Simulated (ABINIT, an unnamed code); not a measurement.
# Converging GW for ZrSe2 (P-3m1) in ABINIT, part 2 of 2

Aim: raise bands and screening cutoff together for ZrSe2 (P-3m1) and follow gap.

ABINIT 10.8.3; PBE and many-body steps on it, plane waves. Known limits of the many-body steps: not at the basis limit; exchange with frozen shells missing; mesh may overstate the screening; no spin-orbit coupling; coarse k mesh.

So far. Step 3 (Screening, 3×3×2 mesh, 82 bands, screening to 95.2 eV): Local fields lower ε∞ by 13 %. On a Γ-centred mesh this coarse the value itself is usually too large, while a short band sum pulls it down. Step 4 (82 bands, 95.2 eV): The gap on the mesh goes from 0.47 eV to 1.72 eV, a correction of +1.25 eV.

## Step 6: 219 bands, 176.9 eV

This step: G0W0 on PBE, plane waves, norm-conserving pseudopotentials.

run.abi reads:

```
acell 3*1.0 Angstrom
rprim 
  3.765999999623 0.000000000087 0.000000000000
  -1.882999999887 3.261451670282 0.000000000000
  0.000000000000 0.000000000000 6.150000000000
ntypat 2
znucl 40 34
natom 3
typat 1 2 2
xred 
  -0.000000000000 -0.000000000000 0.000000000000
  0.666666666667 0.333333333333 0.741954167904
  0.333333333333 0.666666666667 0.258045832096
pp_dirpath "pseudos"
pseudos "Zr.upf, Se.upf"
ecut 39
ngkpt 3 3 2
nshiftk 1
shiftk 0 0 0
kptopt 1
chksymbreak 0
istwfk *1
occopt 1
irdwfk 1
optdriver 4
nband 219
gwcalctyp 0
ecutsigx 39
symsigma 1
nkptgw 2
kptgw 
  0.0000000000 0.0000000000 0.0000000000
  0.3333333333 0.0000000000 0.5000000000
bdgw 
  20 24
  21 24
ecuteps 6.5
irdscr 1
ppmodel 1
indata_prefix "in"
outdata_prefix "out"
tmpdata_prefix "tmp"
```

Launch:

```
$ OMP_NUM_THREADS=1 mpirun -n 8 abinit run.abi > log
```

Output:

```text
.Version 10.8.3 of ABINIT. v10.8.2 released Aug 2026.

 Symmetries : space group P-3 m 1 (#164); Bravais hP (primitive hexag.)
[... echo of the input left out ...]
== DATASET  1 ==================================================================
-   mpi_nproc: 8, omp_nthreads: 1 (-1 if OMP is not activated)

--- !DatasetInfo
iteration_state: {dtset: 1, }
dimensions: {natom: 3, nkpt: 6, mband: 219, nsppol: 1, nspinor: 1, nspden: 1, mpw: 5958, }
cutoff_energies: {ecut:  39.0, pawecutdg:  -1.0, }
electrons: {nelect:   4.40000000E+01, charge:   0.00000000E+00, occopt:   1.00000000E+00, tsmear:   1.00000000E-02, }

 SIGMA: Calculation of the GW corrections

 Based on a program developped by R.W. Godby, V. Olevano, G. Onida, and L. Reining.
 Incorporated in ABINIT by V. Olevano, G.-M. Rignanese, and M. Torrent.
.Using double precision arithmetic ; gwpc =  8

[... cell and pseudopotentials left out ...]
--------------------------------------------------------------------------------

 ==== K-mesh for the wavefunctions ====
 Number of points in the irreducible wedge :     6
[... list of points left out ...]
 Together with 12 symmetry operations and time-reversal symmetry
 yields    18 points in the full Brillouin Zone.

 ==== Q-mesh for screening function ====
 Number of points in the irreducible wedge :     6
[... list of points left out ...]
 Together with 12 symmetry operations and time-reversal symmetry
 yields    18 points in the full Brillouin Zone.

 vcoul_init : cutoff-mode = AUXILIARY_FUNCTION
 q-points for optical limit:   1
     1)      0.000010    0.000020    0.000030
 setmesh: FFT mesh size selected  =    36x   36x   72
          total number of points  =        93312

 Number of electrons calculated from density =   44.0000; Expected =   44.0000
[...]
number of omega for Sigma on real axis              0
 max omega for Sigma on real axis  [eV]           0.00
 zcut for avoiding poles [eV]                     0.10

 EPSILON^-1 parameters (SCR file):
 dimension of the eps^-1 matrix on file            391
 dimension of the eps^-1 matrix used               391
 number of plane-waves for wavefunctions          5907
 number of bands                                   219
 number of q-points in IBZ                           6
 number of frequencies                               2
 number of real frequencies                          1
 number of imag frequencies                          1

 matrix elements of self-energy operator (all in [eV])

 Perturbative Calculation

--- !SelfEnergy_ee
iteration_state: {dtset: 1, }
kpoint     : [   0.000,    0.000,    0.000, ]
spin       : 1
KS_gap     :    1.017
QP_gap     :    2.527
Delta_QP_KS:    1.509
data: !SigmaeeData |
     Band     E0 <VxcDFT>   SigX SigC(E0)      Z dSigC/dE  Sig(E)    E-E0       E
       20   5.323 -14.283 -17.553   1.896   0.788  -0.269 -15.365  -1.083   4.240
       21   5.323 -14.283 -17.553   1.896   0.788  -0.269 -15.365  -1.083   4.240
       22   5.361 -14.154 -17.165   1.712   0.787  -0.270 -15.177  -1.023   4.339
[...]
--- !SelfEnergy_ee
iteration_state: {dtset: 1, }
kpoint     : [   0.333,    0.000,    0.500, ]
spin       : 1
KS_gap     :    1.575
QP_gap     :    2.760
Delta_QP_KS:    1.185
data: !SigmaeeData |
     Band     E0 <VxcDFT>   SigX SigC(E0)      Z dSigC/dE  Sig(E)    E-E0       E
[...]
23   5.833 -13.008  -8.243  -4.464   0.788  -0.269 -12.771   0.237   6.070
       24   7.752 -14.875  -8.837  -5.476   0.769  -0.301 -14.443   0.432   8.184

== END DATASET(S) ==============================================================
================================================================================

 -outvars: echo values of variables after computation  --------
           etotal      0.0000000000E+00
            nband         219
             nkpt           6
          spgroup         164
 [... the other variables as echoed above ...]

 Calculation completed.
```

This step gave:

```yaml
g0w0_gap_on_the_points_computed: 1.731 eV
starting_gap_on_the_mesh: 0.4718 eV
k_of_the_valence_top: 0, 0, 0
k_of_the_conduction_bottom: 0.3333, 0, 0.5
z_at_the_valence_top: 0.787
z_at_the_conduction_bottom: 0.788
least_direct_g0w0_gap_on_the_computed_points: 2.526 eV
```

Against G0W0 in ABINIT (3×3×2 mesh, 82 bands, screening to 95.2 eV, Godby-Needs plasmon pole), the gap moves by +0.010 eV.

## Step 7: Screening, 3×3×2 mesh, 507 bands, screening to 272.1 eV

This step: RPA screening on PBE, plane waves, norm-conserving pseudopotentials.

run.abi, as its differences from that of step 6:

```diff
@@ -24,17 +24,8 @@
 irdwfk 1
-optdriver 4
-nband 219
-gwcalctyp 0
-ecutsigx 39
-symsigma 1
-nkptgw 2
-kptgw 
-  0.0000000000 0.0000000000 0.0000000000
-  0.3333333333 0.0000000000 0.5000000000
-bdgw 
-  20 24
-  21 24
-ecuteps 6.5
-irdscr 1
-ppmodel 1
+optdriver 3
+nband 507
+ecuteps 10
+inclvkb 2
+awtr 1
+symchi 1
 indata_prefix "in"
```

Output:

```text
.Version 10.8.3 of ABINIT. v10.8.2 released Aug 2026.

 Symmetries : space group P-3 m 1 (#164); Bravais hP (primitive hexag.)
[... echo of the input left out ...]
== DATASET  1 ==================================================================
-   mpi_nproc: 8, omp_nthreads: 1 (-1 if OMP is not activated)

--- !DatasetInfo
iteration_state: {dtset: 1, }
dimensions: {natom: 3, nkpt: 6, mband: 507, nsppol: 1, nspinor: 1, nspden: 1, mpw: 5958, }
cutoff_energies: {ecut:  39.0, pawecutdg:  -1.0, }
[...]
--------------------------------------------------------------------------------
[... chi0 elements left out ...]
 For q-point:  0.000010 0.000020 0.000030
  dielectric constant =  33.1468
  dielectric constant without local fields =  38.2833

  Average fulfillment of the sum rule on Im[epsilon] for q-point    1 :    113.64  [%]
[... wings left out ...]
  q-point number  2        q = ( 0.333333, 0.000000, 0.000000) [r.l.u.]
--------------------------------------------------------------------------------
[... chi0 elements left out ...]
  Average fulfillment of the sum rule on Im[epsilon] for q-point    2 :    119.43  [%]

 [... 4 further q-points ...]
```

This step gave:

```
ε∞ with local fields, on this mesh, along the program's q direction : 33.15
the same without local fields                                       : 38.28
plasma frequency                                                    : 28.34 eV
plane waves in the screening matrix                                 : 761
```

## Step 8: 507 bands, 272.1 eV

This step: G0W0 on PBE, plane waves, norm-conserving pseudopotentials.

run.abi, as its differences from that of step 7:

```diff
@@ -24,8 +24,17 @@
 irdwfk 1
-optdriver 3
+optdriver 4
 nband 507
+gwcalctyp 0
+ecutsigx 39
+symsigma 1
+nkptgw 2
+kptgw 
+  0.0000000000 0.0000000000 0.0000000000
+  0.3333333333 0.0000000000 0.5000000000
+bdgw 
+  20 24
+  21 24
 ecuteps 10
-inclvkb 2
-awtr 1
-symchi 1
+irdscr 1
+ppmodel 1
 indata_prefix "in"
```

Output:

```text
.Version 10.8.3 of ABINIT. v10.8.2 released Aug 2026.

 Symmetries : space group P-3 m 1 (#164); Bravais hP (primitive hexag.)
[... echo of the input left out ...]
== DATASET  1 ==================================================================
-   mpi_nproc: 8, omp_nthreads: 1 (-1 if OMP is not activated)

--- !DatasetInfo
iteration_state: {dtset: 1, }
dimensions: {natom: 3, nkpt: 6, mband: 507, nsppol: 1, nspinor: 1, nspden: 1, mpw: 5958, }
cutoff_energies: {ecut:  39.0, pawecutdg:  -1.0, }
[...]
Band     E0 <VxcDFT>   SigX SigC(E0)      Z dSigC/dE  Sig(E)    E-E0       E
[...]
23   5.833 -13.008  -8.243  -4.667   0.787  -0.270 -12.931   0.077   5.910
       24   7.752 -14.875  -8.837  -5.748   0.765  -0.307 -14.654   0.221   7.974

== END DATASET(S) ==============================================================
================================================================================

 -outvars: echo values of variables after computation  --------
           etotal      0.0000000000E+00
            nband         507
             nkpt           6
          spgroup         164
 [... the other variables as echoed above ...]

 Calculation completed.
```

This step gave:

| Quantity | Value |
| --- | --- |
| G0W0 gap on the points computed | 1.728 eV |
| starting gap on the mesh | 0.4718 eV |
| k of the valence top | 0, 0, 0 |
| k of the conduction bottom | 0.3333, 0, 0.5 |
| least direct G0W0 gap on the computed points | 2.496 eV |

Against G0W0 in ABINIT (3×3×2 mesh, 219 bands, screening to 176.9 eV, Godby-Needs plasmon pole), the gap moves by −0.003 eV.

## Step 9: Side by side

```csv
run,mesh,bands,screening cutoff (eV),DFT gap (eV),gap on the mesh (eV),direct (eV),ε∞ used
"82 bands, 95.2 eV",3×3×2,82,95.2,0.472,1.721,2.556,33.19
"219 bands, 176.9 eV",3×3×2,219,176.9,0.472,1.731,2.526,33.17
"507 bands, 272.1 eV",3×3×2,507,272.1,0.472,1.728,2.496,33.15
```

## Step 10: Outcome

- 82 bands, 95.2 eV: 1.721 eV
- 219 bands, 176.9 eV: 1.731 eV
- 507 bands, 272.1 eV: 1.728 eV
- known limits: not at the basis limit; exchange with frozen shells missing; mesh may overstate the screening; no spin-orbit coupling; coarse k mesh

In words: From the first rung to the last the gap moves by +0.01 eV. The gap turns back along the series, so no limit is drawn from it. In the G0W0 runs levels were corrected at 2 k points alone, so a gap called «on the mesh» is the least over those, and an edge elsewhere would be missed. A denser mesh or path gives a starting gap of 0.19 eV: the GW mesh misses a band edge, so its gaps are not the fundamental one. The 3×3×2 mesh is coarse for this cell, which bears on the long-range parts of exchange and screening. The norm-conserving file of at least one element keeps a d shell over frozen s and p shells of the same row. Exchange with those shells is missing from the self-energy, an error of 0.3 to 0.9 eV in cases checked, whose sign depends on which edge lies on those atoms. The RPA ε∞ on this mesh reaches over 25; with a narrow direct gap a coarse mesh can overstate it, and the correction is then too small. The many-body steps are scalar-relativistic: spin-orbit coupling is not in them.

[Paths, hosts, dates, memory and timing lines, banners, echoed tables and standing remarks are left out of the program output.]

[Logs are printed without paths, hosts, clocks, repeated set-up lines and the standing remarks that a program may print on its own settings, such as how far it seeks lower states.]

[Runs of the session that timed out or met a known fault of the program may be left out.]

[Hosts, paths, dates, database ids (printed as entryN), source tags and the programs' standing remarks are cut or masked in the printed files.]

[G0W0 gaps are taken among the corrected bands and points alone; a level outside them can change the order at an edge.]

[Where the unnamed code stands beside ABINIT at settings called matched, ABINIT's density can come from a denser mesh and the files from another edition; pairs whose starting gaps differed by over 0.03 eV were left out, so agreement reads better than it is.]
